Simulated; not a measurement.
**MnO2 (Pyrolusite): parallel and opposed starts**

Aim: find out whether MnO2 (Pyrolusite) carries moments, and which collinear order costs least.

Calculated with an electronic-structure code; LDA; plane-wave spin-polarised DFT, collinear, default PAW files, self-consistent single point.

**What experiment says.**

For MnO2, rutile (bulk crystal), “Local electronic structure of dilute hydrogen in beta-MnO2” (2024, arxiv:2401.02109) quotes earlier work: moment (ordered Mn moment in helical phase) 2.34 μB [Earlier experimental value quoted in discussion; measurement temperature and sample not …].

## (1) Starting point

Symmetry: P4_2/mnm, No. 136, tetragonal system. The conventional cell has a = 4.398 Å, b = 4.398 Å, c = 2.873 Å, α = 90.00°, β = 90.00°, γ = 90.00°. Mn has 6 O at 1.88 to 1.90 Å nearest. Nearest to O lie 3 Mn at 1.88 to 1.90 Å. Farther neighbours and most contacts between anions are not listed.

## (2) Order 1, typed as ferro ++

The first start has every moment pointing the same way.

input.yaml reads:

```yaml
crystal:
  lattice:
    - [4.3983, 0.0, 0.0]
    - [0.0, 4.3983, 0.0]
    - [0.0, 0.0, 2.873]
  atoms:
    - { symbol: Mn, position: [0.0, 0.0, 0.0], spin: 4.5 }
    - { symbol: Mn, position: [0.5, 0.5, 0.5], spin: 4.5 }
    - { symbol: O, position: [0.30515, 0.30515, 0.0] }
    - { symbol: O, position: [0.19485, 0.80515, 0.5] }
    - { symbol: O, position: [0.69485, 0.69485, 0.0] }
    - { symbol: O, position: [0.80515, 0.19485, 0.5] }
magnetization:
  spin_polarized: true
kpoints:
  mp_grid: { grid: [6, 6, 10] }
hamiltonian:
  xc: lda
scf:
  occupations: { method: fermi_dirac, width: 0.02 }
  lower_state_search: "off"
checkpoint:
  write: ground.run
  compress: false
  write_wavefunctions: false
  write_every: 100000
```

Launch:

```bash
> dft run input.yaml --threads 4 --pin off --max-ram 8192MiB --backend cpu --events-out ev --progress --plain --runs-dir out
```

Numbers of over 12 decimals in the logs are rounded to 6 here.

The log of the run:

```text
Engine: dft, x86_64-unknown-linux-gnu
Pseudopotentials: kind: paw
Pseudopotential: Mn, paw, valence charge 15, recommended cutoff 420 eV (normal), Mn.paw
Pseudopotential: O, paw, valence charge 6, recommended cutoff 420 eV (normal), O.paw
Functional definition: SPW92
  exchange = slater_x
  correlation = pw_c
Crystal: 6 atoms, lattice volume = 55.578 Å³
Basis set: ecut = 420 eV, 1073 PW (Γ)
Bands: 38, of which v1, the nominal top of the filled ones, is band 27 counted from 1 (26 counted from 0)
Symmetry: 16 space group operations
Space group: P42/mnm (ITA 136), of the structure as read, at distance tolerance 3.8e-5 Å
Magnetic group: BNS 136.495 (UNI 1155), of the structure as read, at distance tolerance 3.8e-5 Å
k-points: 60 of 360
Non-local potential: Mn, projectors of the file, l = 0: 3, l = 1: 2, l = 2: 3, l = 3: 1
Non-local potential: O, projectors of the file, l = 0: 2, l = 1: 2, l = 2: 1
PAW form: soft (Blöchl's): semilocal exchange-correlation on the pseudo side does not see the compensation charge
PAW frozen core: Mn, regenerated for the run's functional, and the local potential with it (the file was generated under x = pbe(κ = 0.804, μ = 0.219515), c = pbe(β = 0.066725))
PAW frozen core: O, regenerated for the run's functional, and the local potential with it (the file was generated under x = pbe(κ = 0.804, μ = 0.219515), c = pbe(β = 0.066725))
PAW one-centre angular grid: Mn, 590 points (default); XC on 64 Gauss nodes
PAW one-centre angular grid: O, 110 points (default); XC on 64 Gauss nodes
Initial density: superposition of atomic densities (chi_scale 0.1, normalization cell, long waves kept (reshape's long-wave potential 0.00 eV rms))
Starting moments: Σ|m| = 9 μB on 2 of 6 sites
Initial wavefunctions: pseudopotential atomic-orbital guess
Functional: x = slater, c = lda
SCF iter   1: F=—  HF=-9905.449878 eV  |F-HF|=—  |Δ(HF+E_count)|=         —  Δρ=2.31e-1 (↑7.56e-2 ↓2.31e-1)  dr2=4.13e1  dr2_m=5.45e0  M=5.101 μB ∫|m|=5.423 μB  β_m=0.30  ethr=3.10e-3  ⟨swp⟩=5.6  Hψ=16106  notcnv=0
preconditioner: auto → Kerker (q_TF=auto, 2.715 Å⁻¹)  [metal: Δε(μ)=0.005 eV  Ē_g=12.422 eV  σ=0.020 eV  W_gap=0.06  n_scr=18 (ndim 8)  ℏωp=30.7 eV  f_vac=0.000  D(μ)=7.18/eV (n_scr^D=112)]
spin=Collinear: Kerker preconditioning applied to the charge; magnetization (m = ρ↑ − ρ↓) channel mixes plain (no charge-response kernel on spin).
SCF iter   2: F=—  HF=-9903.467117 eV  |F-HF|=—  |Δ(HF+E_count)|=    1.98e0  Δρ=1.40e-1 (↑1.40e-1 ↓5.91e-2)  dr2=7.60e0  dr2_m=3.34e0  M=6.000 μB ∫|m|=6.470 μB  β_m=0.30  ethr=3.10e-3  ⟨swp⟩=3.2  Hψ=10530  notcnv=0  defer=409
Mixer restart at iter 2: flushing history
spin-set hold released at iteration 2 (the charge has settled, or the pull on large starting moments outlasts its swing): the magnetisation degrees of freedom join the quasi-Newton model from the next iteration; the mixer history was flushed
SCF iter   3: F=—  HF=-9902.867335 eV  |F-HF|=—  |Δ(HF+E_count)|=   6.00e-1  Δρ=5.58e-2 (↑5.56e-2 ↓5.58e-2)  dr2=4.47e-1  dr2_m=1.42e0  M=6.000 μB ∫|m|=6.419 μB  β_m=0.38  ethr=3.10e-3  ⟨swp⟩=3.1  Hψ=9312  notcnv=0  defer=439
SCF iter   4: F=—  HF=-9903.156963 eV  |F-HF|=—  |Δ(HF+E_count)|=   2.90e-1  Δρ=4.80e-2 (↑4.80e-2 ↓3.01e-2)  dr2=3.15e-1  dr2_m=6.84e-1  M=6.000 μB ∫|m|=6.327 μB  β_m=0.69  ethr=8.27e-4  ⟨swp⟩=2.0  Hψ=6142  notcnv=0  defer=433
SCF iter   5: F=—  HF=-9903.385959 eV  |F-HF|=—  |Δ(HF+E_count)|=   2.29e-1  Δρ=1.05e-2 (↑4.88e-3 ↓1.05e-2)  dr2=4.27e-2  dr2_m=2.46e-2  M=5.901 μB ∫|m|=6.043 μB  β_m=0.84  ethr=5.83e-4  ⟨swp⟩=2.7  Hψ=7935  notcnv=0  defer=433
SCF iter   6: F=—  HF=-9903.386323 eV  |F-HF|=—  |Δ(HF+E_count)|=   3.64e-4  Δρ=2.42e-3 (↑2.42e-3 ↓1.63e-3)  dr2=4.51e-3  dr2_m=1.11e-3  M=5.882 μB ∫|m|=5.977 μB  β_m=0.92  ethr=7.91e-5  ⟨swp⟩=2.3  Hψ=6708  notcnv=0  defer=434
SCF iter   7: F=—  HF=-9903.386766 eV  |F-HF|=—  |Δ(HF+E_count)|=   4.43e-4  Δρ=1.13e-3 (↑1.13e-3 ↓6.08e-4)  dr2=1.71e-3  dr2_m=7.52e-5  M=5.895 μB ∫|m|=5.990 μB  β_m=0.92  ethr=8.36e-6  ⟨swp⟩=3.0  Hψ=8017  notcnv=0  defer=434
SCF iter   8: F=—  HF=-9903.386516 eV  |F-HF|=—  |Δ(HF+E_count)|=   2.51e-4  Δρ=6.04e-4 (↑2.38e-4 ↓6.04e-4)  dr2=2.22e-4  dr2_m=4.19e-5  M=5.900 μB ∫|m|=5.994 μB  β_m=0.96  ethr=3.17e-6  ⟨swp⟩=2.7  Hψ=7572  notcnv=0  defer=434
SCF iter   9: F=—  HF=-9903.386507 eV  |F-HF|=—  |Δ(HF+E_count)|=   8.46e-6  Δρ=3.38e-4 (↑1.49e-4 ↓3.38e-4)  dr2=9.66e-5  dr2_m=8.13e-6  M=5.903 μB ∫|m|=5.997 μB  β_m=0.98  ethr=4.12e-7  ⟨swp⟩=1.8  Hψ=5688  notcnv=0  defer=434
SCF iter  10: F=—  HF=-9903.386500 eV  |F-HF|=—  |Δ(HF+E_count)|=   7.50e-6  Δρ=9.07e-5 (↑4.24e-5 ↓9.07e-5)  dr2=3.29e-6  dr2_m=1.62e-6  M=5.902 μB ∫|m|=5.998 μB  β_m=0.99  ethr=1.79e-7  ⟨swp⟩=1.9  Hψ=5500  notcnv=0  defer=434
SCF iter  11: F=—  HF=-9903.386500 eV  |F-HF|=—  |Δ(HF+E_count)|=   1.70e-7  Δρ=2.45e-5 (↑1.20e-5 ↓2.45e-5)  dr2=5.01e-7  dr2_m=5.66e-8  M=5.902 μB ∫|m|=5.997 μB  β_m=0.99  ethr=6.09e-9  ⟨swp⟩=1.1  Hψ=4171  notcnv=0  defer=434
SCF iter  12: F=-9903.386500 eV  HF=-9903.386500 eV  |F-HF|=1.40e-8  |Δ(HF+E_count)|=   5.06e-8  Δρ=5.90e-6 (↑4.30e-6 ↓5.90e-6)  dr2=2.58e-8  dr2_m=6.78e-9  M=5.902 μB ∫|m|=5.997 μB  ethr=1.85e-10  ⟨swp⟩=2.5  Hψ=8893  notcnv=0
SCF 1 converged in 12 iterations: F = -9903.386500 eV  dr2 = 2.58e-8
  greatest PAW one-centre occupation: 1.000 electrons in one spin orbital (limit 2), on the Mn atom at site 1 (counted from 0), in its partial waves of l = 1
SCF converged after 12 iterations
Magnetization: 5.9023 μB (29.9511 up, 24.0489 down)
Absolute magnetization: 6.0117 μB (∫|ρ↑−ρ↓|, with the PAW one-centre terms)
Spin contamination: 0.0563 ħ² per cell (⟨S²⟩ above its minimum at these occupations)
Per-site moments (μB) at R_I (Å): [(2.312114, 0.775287), (2.312114, 0.775287), (0.111654, 0.775287), (0.111654, 0.775287), (0.111654, 0.775287), (0.111654, 0.775287)]
Free energy (F): -9903.386500 eV
Harris-Foulkes:  -9903.386500 eV  (|F-HF|=1.40e-8)
Internal energy: -9903.384350 eV  (E = F + TS)
E sigma→0 (E₀):  -9903.385425 eV
Entropy (-TS):   -0.002149 eV (-0.358 meV/atom)
Fermi energy:    10.660410 eV
--- Per-component energies (eV) ---
  E_band       = -593.014983
  E_kinetic    = 1294.845178
  E_local      = -5469.031067  (includes V_loc(G=0)·N_el)
  E_nonlocal   = 681.026845
  E_hartree    = 2141.672179
  E_xc         = -513.998864
  E_vxc        = -661.167099  (∫ρ·V_xc dr)
  E_paw        = -3061.107999  (= ΣΔE_a)
  E_vpaw       = -722.036095  (= ΣTr[D̂ρ^β])
  E_aug_tail   = 0.009987  (compensation charges beyond the density's cutoff)
  E_ewald      = -4977.956202
  E_core_change = 1.155592  (= ΣΔE_core)
  E_smearing   = -0.002149  (= −TS)
  E_closure    = 0.000000  (closes the sum)
  Σ components = -9903.386500   (vs F -9903.386500, Δ=0.00e0)
```

It took 4.6 s on 4 threads of AMD EPYC 7B13 (Zen 3), shared host; peak memory 0.5 GiB; 13 s of CPU time.

Site moment by atom:

```
atom  site moment (μB)
 Mn1              2.31
 Mn2              2.31
  O3              0.11
  O4              0.11
  O5              0.11
  O6              0.11
```

The run ends ferromagnetic, with moments up to 2.31 μB.

## (3) Start 2: antiferro q=(0,0,1/2) +−+−

Wavevectors q are in fractions of the reciprocal vectors of the first cell as typed.

Opposed moments come next; the k mesh has the same density, so that energies compare.

The cell is doubled to 12 atoms to hold this order.

input.yaml, the sections that differ from step 2:

```yaml
crystal:
  lattice:
    - [4.3983, 0.0, 0.0]
    - [0.0, 4.3983, 0.0]
    - [0.0, 0.0, 5.746]
  atoms:
    - { symbol: Mn, position: [0.0, 0.0, 0.0], spin: 4.5 }
    - { symbol: Mn, position: [0.0, 0.0, 0.5], spin: -4.5 }
    - { symbol: Mn, position: [0.5, 0.5, 0.25], spin: 4.5 }
    - { symbol: Mn, position: [0.5, 0.5, 0.75], spin: -4.5 }
    - { symbol: O, position: [0.30515, 0.30515, 0.0] }
    - { symbol: O, position: [0.30515, 0.30515, 0.5] }
    - { symbol: O, position: [0.19485, 0.80515, 0.25] }
    - { symbol: O, position: [0.19485, 0.80515, 0.75] }
    - { symbol: O, position: [0.69485, 0.69485, 0.0] }
    - { symbol: O, position: [0.69485, 0.69485, 0.5] }
    - { symbol: O, position: [0.80515, 0.19485, 0.25] }
    - { symbol: O, position: [0.80515, 0.19485, 0.75] }
kpoints:
  mp_grid: { grid: [6, 6, 5] }
# magnetization, hamiltonian, scf, checkpoint: as in step 2
```

The log of the run:

```text
[...]
Crystal: 12 atoms, lattice volume = 111.157 Å³
Basis set: ecut = 420 eV, 2163 PW (Γ)
Bands: 76, of which v1, the nominal top of the filled ones, is band 54 counted from 1 (53 counted from 0)
Symmetry: 8 space group operations
[...]
k-points: 30 of 180 (time reversal used)
[...]
Starting moments: Σ|m| = 18 μB on 4 of 12 sites
Starting magnetic order: antiferromagnet; a translation exchanges its spin sublattices: spin-degenerate at every k-point
[...]
SCF iter   1: F=—  HF=-19811.414485 eV  |F-HF|=—  |Δ(HF+E_count)|=         —  Δρ=1.82e-1 (↑1.82e-1 ↓1.82e-1)  dr2=8.98e1  dr2_m=1.30e1  M=0.000 μB ∫|m|=10.206 μB  β_m=0.30  ethr=3.10e-3  ⟨swp⟩=5.0  Hψ=7233  notcnv=0  defer=204
[...]
SCF iter   2: F=—  HF=-19807.403982 eV  |F-HF|=—  |Δ(HF+E_count)|=    4.01e0  Δρ=1.14e-1 (↑1.14e-1 ↓1.14e-1)  dr2=1.66e1  dr2_m=7.70e0  M=0.000 μB ∫|m|=12.373 μB  β_m=0.30  ethr=3.10e-3  ⟨swp⟩=3.0  Hψ=4826  notcnv=0  defer=359
[...]
spin=Collinear: Resta preconditioning applied to the charge; magnetization (m = ρ↑ − ρ↓) channel mixes plain (no charge-response kernel on spin).
[...]
SCF iter   3: F=—  HF=-19806.081478 eV  |F-HF|=—  |Δ(HF+E_count)|=    1.32e0  Δρ=6.71e-2 (↑6.71e-2 ↓6.71e-2)  dr2=1.41e0  dr2_m=4.17e0  M=0.000 μB ∫|m|=11.830 μB  β_m=0.37  ethr=3.10e-3  ⟨swp⟩=3.4  Hψ=4425  notcnv=0  defer=413
[...]
SCF iter  12: F=-19807.364717 eV  HF=-19807.364717 eV  |F-HF|=1.48e-9  |Δ(HF+E_count)|=   1.71e-8  Δρ=8.38e-7 (↑8.38e-7 ↓8.38e-7)  dr2=2.64e-9  dr2_m=1.74e-10  M=0.000 μB ∫|m|=10.424 μB  ethr=9.26e-11  ⟨swp⟩=2.0  Hψ=4020  notcnv=0
SCF 1 converged in 12 iterations: F = -19807.364717 eV  dr2 = 2.64e-9
[...]
SCF converged after 12 iterations
Magnetization: 0.0000 μB (54.0000 up, 54.0000 down)
Absolute magnetization: 10.4550 μB (∫|ρ↑−ρ↓|, with the PAW one-centre terms)
[...]
Per-site moments (μB) at R_I (Å): [(2.123975, 0.775287), (-2.123975, 0.775287), (2.123975, 0.775287), (-2.123975, 0.775287), (-0.00648534, 0.775287), (0.00648534, 0.775287), (-0.00648534, 0.775287), (0.00648534, 0.775287), (-0.00648534, 0.775287), (0.00648534, 0.775287), (-0.00648534, 0.775287), (0.00648534, 0.775287)]
Free energy (F): -19807.364717 eV
[...]
Internal energy: -19807.364699 eV  (E = F + TS)
E sigma→0 (E₀):  -19807.364708 eV
Entropy (-TS):   -0.000017 eV (-0.001 meV/atom)
Fermi energy:    10.538645 eV
[...]
```

Run time: 6.8 s. Hardware: 4 threads; peak memory 0.67 GiB.

Site moment by atom:

```
atom  site moment (μB)
 Mn1              2.12
 Mn2             -2.12
 Mn3              2.12
 Mn4             -2.12
  O5             -0.01
  O6              0.01
  O7             -0.01
  O8              0.01
  O9             -0.01
 O10              0.01
 O11             -0.01
 O12              0.01
```

The run ends antiferromagnetic, with moments up to 2.12 μB, 49.3 meV an atom below the first run in free energy.

## (4) Order 3, typed as antiferro q=(1/2,1/2,0) +−+−

A self-consistent run from these starting moments shows which magnetic state they lead to.

This order needs a doubled cell of 12 atoms.

This run holds the same structure in another cell (a 4.398 → 8.797 Å, b 4.398 → 6.220 Å, c 5.746 → 2.873 Å, γ 90.0 → 45.0°).

input.yaml, the sections that differ from step 3:

```yaml
crystal:
  lattice:
    - [8.7966, 0.0, 0.0]
    - [4.3983, 4.3983, 0.0]
    - [0.0, 0.0, 2.873]
  atoms:
    - { symbol: Mn, position: [0.0, 0.0, 0.0], spin: 4.5 }
    - { symbol: Mn, position: [0.5, 0.0, 0.0], spin: -4.5 }
    - { symbol: Mn, position: [0.0, 0.5, 0.5], spin: 4.5 }
    - { symbol: Mn, position: [0.5, 0.5, 0.5], spin: -4.5 }
    - { symbol: O, position: [0.0, 0.30515, 0.0] }
    - { symbol: O, position: [0.5, 0.30515, 0.0] }
    - { symbol: O, position: [0.69485, 0.80515, 0.5] }
    - { symbol: O, position: [0.19485, 0.80515, 0.5] }
    - { symbol: O, position: [0.0, 0.69485, 0.0] }
    - { symbol: O, position: [0.5, 0.69485, 0.0] }
    - { symbol: O, position: [0.30515, 0.19485, 0.5] }
    - { symbol: O, position: [0.80515, 0.19485, 0.5] }
kpoints:
  mp_grid: { grid: [3, 6, 10] }
# magnetization, hamiltonian, scf, checkpoint: as in step 3
```

The log of the run:

```text
[...]
Crystal: 12 atoms, lattice volume = 111.157 Å³
Basis set: ecut = 420 eV, 2189 PW (Γ)
Bands: 76, of which v1, the nominal top of the filled ones, is band 54 counted from 1 (53 counted from 0)
[... 1 set-up line as in the run before ...]
[...]
k-points: 48 of 180
[...]
Starting moments: Σ|m| = 18 μB on 4 of 12 sites
[...]
Free energy (F): -19807.195137 eV
[...]
Internal energy: -19807.188997 eV  (E = F + TS)
E sigma→0 (E₀):  -19807.192067 eV
Entropy (-TS):   -0.006140 eV (-0.512 meV/atom)
Fermi energy:    10.636587 eV
[...]
[key lines of the parts left out:]
SCF converged after 14 iterations
Magnetization: 0.0000 μB (54.0000 up, 54.0000 down)
```

Run time: 7.7 s. Hardware: 4 threads; peak memory 0.86 GiB.

Site moment by atom:

```
atom  site moment (μB)
 Mn1              2.14
 Mn2             -2.14
 Mn3              2.18
 Mn4             -2.18
  O5              0.08
  O6             -0.08
  O7             -0.05
  O8              0.05
  O9              0.08
 O10             -0.08
 O11             -0.05
 O12              0.05
```

The run ends antiferromagnetic, with moments up to 2.18 μB, 35.2 meV an atom below the first run in free energy.

## (5) Run 4 (antiferro q=(0,1/2,0) +−+−)

A self-consistent run from these starting moments shows which magnetic state they lead to.

This order needs a doubled cell of 12 atoms.

This run holds the same structure in another cell (a 8.797 → 4.398 Å, b 6.220 → 8.797 Å, γ 45.0 → 90.0°).

input.yaml, the sections that differ from step 4:

```yaml
crystal:
  lattice:
    - [4.3983, 0.0, 0.0]
    - [0.0, 8.7966, 0.0]
    - [0.0, 0.0, 2.873]
  atoms:
    - { symbol: Mn, position: [0.0, 0.0, 0.0], spin: 4.5 }
    - { symbol: Mn, position: [0.0, 0.5, 0.0], spin: -4.5 }
    - { symbol: Mn, position: [0.5, 0.25, 0.5], spin: 4.5 }
    - { symbol: Mn, position: [0.5, 0.75, 0.5], spin: -4.5 }
    - { symbol: O, position: [0.30515, 0.152575, 0.0] }
    - { symbol: O, position: [0.30515, 0.652575, 0.0] }
    - { symbol: O, position: [0.19485, 0.402575, 0.5] }
    - { symbol: O, position: [0.19485, 0.902575, 0.5] }
    - { symbol: O, position: [0.69485, 0.347425, 0.0] }
    - { symbol: O, position: [0.69485, 0.847425, 0.0] }
    - { symbol: O, position: [0.80515, 0.097425, 0.5] }
    - { symbol: O, position: [0.80515, 0.597425, 0.5] }
kpoints:
  mp_grid: { grid: [6, 3, 10] }
# magnetization, hamiltonian, scf, checkpoint: as in step 4
```

The log of the run:

```text
[...]
Crystal: 12 atoms, lattice volume = 111.157 Å³
Basis set: ecut = 420 eV, 2167 PW (Γ)
Bands: 76, of which v1, the nominal top of the filled ones, is band 54 counted from 1 (53 counted from 0)
Symmetry: 4 space group operations
[...]
k-points: 48 of 180 (time reversal used)
[...]
Starting moments: Σ|m| = 18 μB on 4 of 12 sites
[...]
Free energy (F): -19807.178889 eV
[...]
Internal energy: -19807.176334 eV  (E = F + TS)
E sigma→0 (E₀):  -19807.177611 eV
Entropy (-TS):   -0.002555 eV (-0.213 meV/atom)
Fermi energy:    10.583853 eV
[...]
[key lines of the parts left out:]
SCF converged after 12 iterations
Magnetization: 0.0000 μB (54.0000 up, 54.0000 down)
```

Wall time 9.8 s (4 threads); peak memory 0.79 GiB.

The run ends antiferromagnetic, with moments up to 2.19 μB, 33.8 meV an atom below the first run in free energy.

## (6) Energies of the orders

Lowest of the starts tried; no proof of the ground state. Ranking, by row:

```
                 typed order        final state  order kept  energy over the lowest (meV an atom)  energy (meV a magnetic atom)  largest moment (μB)  net moment (μB a cell)  atoms
  antiferro q=(0,0,1/2) +-+-  antiferromagnetic         yes                                     0                             0                2.124                       0     12
antiferro q=(1/2,1/2,0) +-+-  antiferromagnetic         yes                                 14.13                          42.4                2.184                       0     12
  antiferro q=(0,1/2,0) +-+-  antiferromagnetic         yes                                 15.49                         46.46                2.192                       0     12
                    ferro ++      ferromagnetic         yes                                 49.31                         147.9                2.312                   5.902      6
```

## (7) Against a Heisenberg model

Couplings from a run on the lowest state (constrained moments), the nearest shells, then any above a tenth of the largest J:

```
 pair  distance (Å)  mean J (meV)  range within the shell (meV)
Mn–Mn          2.87         -10.5                             0
Mn–Mn          3.43         -5.16                           1.9
Mn–Mn          4.40        -0.380                             0
Mn–Mn          5.25        -0.647                             0
Mn–Mn          5.31         0.673                          0.55
Mn–Mn          5.75        -0.959                             0
Mn–Mn          6.22         -1.06                           2.1
Mn–Mn          6.85         0.393                          0.26
```

With E = −Σ J e·e over ordered pairs, summed pair by pair out to 8.18 Å, the orders cost (meV a magnetic atom):

```
                 typed order  self-consistent  from the couplings
  antiferro q=(0,0,1/2) +-+-              0.0                 0.0
antiferro q=(1/2,1/2,0) +-+-             42.4                37.2
  antiferro q=(0,1/2,0) +-+-             46.5                41.2
                    ferro ++            147.9                87.1
```

## (8) Results

```yaml
lowest_state_found: antiferromagnetic (typed antiferro q=(0,0,1/2) +−+−)
largest_site_moment_in_that_state: 2.12 μB
net_moment_a_cell_in_that_state: 0 μB
next_state: antiferromagnetic, 42.4 meV a magnetic atom higher
```

In words: Of the runs that finished, the antiferromagnetic state from the start «antiferro q=(0,0,1/2) +−+−» lies lowest, with moments up to 2.12 μB, 42 meV a magnetic atom below the next, another antiferromagnetic state. A coupling run on the lowest state with moments reads a negative rotation (-53 meV a cell at q = (0.00, 0.00, 0.40) of its cell, a point of a coarse mesh), so another order, collinear or not, may lie lower; for orders in the ranking the self-consistent energies outweigh this reading. The couplings rank the orders as the self-consistent runs do; the largest miss is 60.8 meV, on an order at 148 meV.

What this leaves open: Only free energies at a smearing of 0.02 eV are compared; with states at the Fermi level the differences shift at zero width. Only 4 distinct collinear end states were compared; further patterns, canted and longer-period orders are not in the ranking. Computed site moments are spin alone, inside a sphere; measured ones hold the orbital part as well. The cell is a database entry; whether it is the phase that this substance takes at low temperature was not checked, so the results belong to this structure alone. The program's own search for lower states was off in the run that this rests on.

Comparison with the measured values:

| quantity | measured | LDA |
| --- | --- | --- |
| moment (Mn) (μB) | 2.34 | 2.12 (-9.2 %) |

Measured values from arxiv:2401.02109 (2024).

How well it matches: The moment is off by -9.2 %. No cell relaxation is part of this session.

[Logs and program files are shortened in this print: banners, set-up blocks, solver, clock and traceback lines can be left out without a mark of their own.]

[Logs are printed without paths, hosts, clocks, repeated set-up lines and the standing remarks that a program may print on its own settings, such as how far it seeks lower states.]

[Hosts, paths, dates, database ids (printed as entryN), source tags and the programs' standing remarks are cut or masked in the printed files.]

[Where a cell is said to come from a database of computed structures, the database is the Materials Project.]
